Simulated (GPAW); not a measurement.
Consider AgCl (Pm-3m).

```xyz
2
Lattice="3.4340 0.0000 0.0000 0.0000 3.4340 0.0000 0.0000 0.0000 3.4340" Properties=species:S:1:pos:R:3 pbc="T T T"
Ag    0.0000    0.0000    0.0000
Cl    1.7170    1.7170    1.7170
```

Absorber: atom 2, with 8 Ag at 2.97 Å (cubic, site symmetry m-3m). Method: GPAW, LDA, excited-electron core hole (neutral cell), 8-atom cell with 5.9 Å between holes, 6×6×6 k points, dipole transitions, Gaussian full width 0.9 eV up to 4 eV, rising linearly to 3.5 eV at 25 eV.

What does the Cl K edge look like?

Main maxima up to 24 eV above the zero (height): 0.7 eV (1.67), 3.9 eV (1.86), 5.9 eV (0.95), 8.0 eV (1.06), 11.0 eV (0.84) and 18.1 eV (1.64). A K edge sees empty p states on the absorber. The total-energy difference is 2825.07 eV. One term is added: -17.80 eV, since the hole is spin-paired here and a spin-polarised one costs that much less in the free atom (computed apart). The photon energy is then 2807.27 eV. The functional leaves an error in such absolute values: in the free atom LDA prices this hole 9.7 eV below PBE (computed apart), and PBE is itself good to a few eV.

The Cl K spectrum (energy from the lowest empty level; intensity scaled to a mean of 1 over the first 20 eV):

```csv
E (eV),intensity
-2.0,0.00
-1.0,0.01
0.0,0.83
1.0,1.38
2.0,0.30
3.0,0.99
4.0,1.84
5.0,0.89
6.0,0.94
7.0,0.68
8.0,1.06
9.0,0.79
10.0,0.76
11.0,0.84
12.0,0.81
13.0,0.64
14.0,0.53
15.0,0.70
16.0,1.05
17.0,1.44
18.0,1.64
19.0,1.52
20.0,1.37
21.0,1.36
22.0,1.38
23.0,1.29
24.0,1.11
25.0,0.93
26.0,0.85
27.0,0.86
28.0,0.90
29.0,0.94
30.0,0.98
31.0,1.00
```

The unit cell's mesh shows no gap over 0.35 eV. That is right for a metallic compound; for a small-gap or correlated insulator it would be the fault of the functional or of the assumed magnetic order, and the hole would be screened too well. The holes are only 5.9 Å apart, so the shape is probably not converged with cell size; no larger cell was run here. Lifetime broadening is put in by hand, and intensities beyond about 20 eV depend on it and on the partial waves. The structure is a computed Materials Project entry and may be a hypothetical form.

What the underlying runs cost (GPAW, LDA, AgCl, cutoff 430 eV), all on 2 MPI ranks of Arm Neoverse V2, shared host:

| run | atoms | k-mesh | spectrum's k-mesh | empty bands | core hole | wall time |
| --- | --- | --- | --- | --- | --- | --- |
| SCF | 2 | 7×7×7 | – | – | – | 3.9 s |
| core-level spectrum | 8 | 5×5×5 | 6×6×6 | 99 | XCH | 3.3 min |

[Banner, clock and machine lines of the logs are left out without a mark of their own.]

[Logs are printed without paths, hosts, clocks, repeated set-up lines and the standing remarks that a program may print on its own settings, such as how far it seeks lower states.]

[Hosts, paths, dates, database ids (printed as entryN), source tags and the programs' standing remarks are cut or masked in the printed files.]

[Lists of maxima count a maximum above −3 eV only where it reaches 4 % of the highest in the window and stands out from its surroundings by 2 % of it (1.5 % where it reaches 55 %); shoulders and weaker maxima are passed over, and of the rest the first, up to two pre-edge ones and the few strongest are named.]
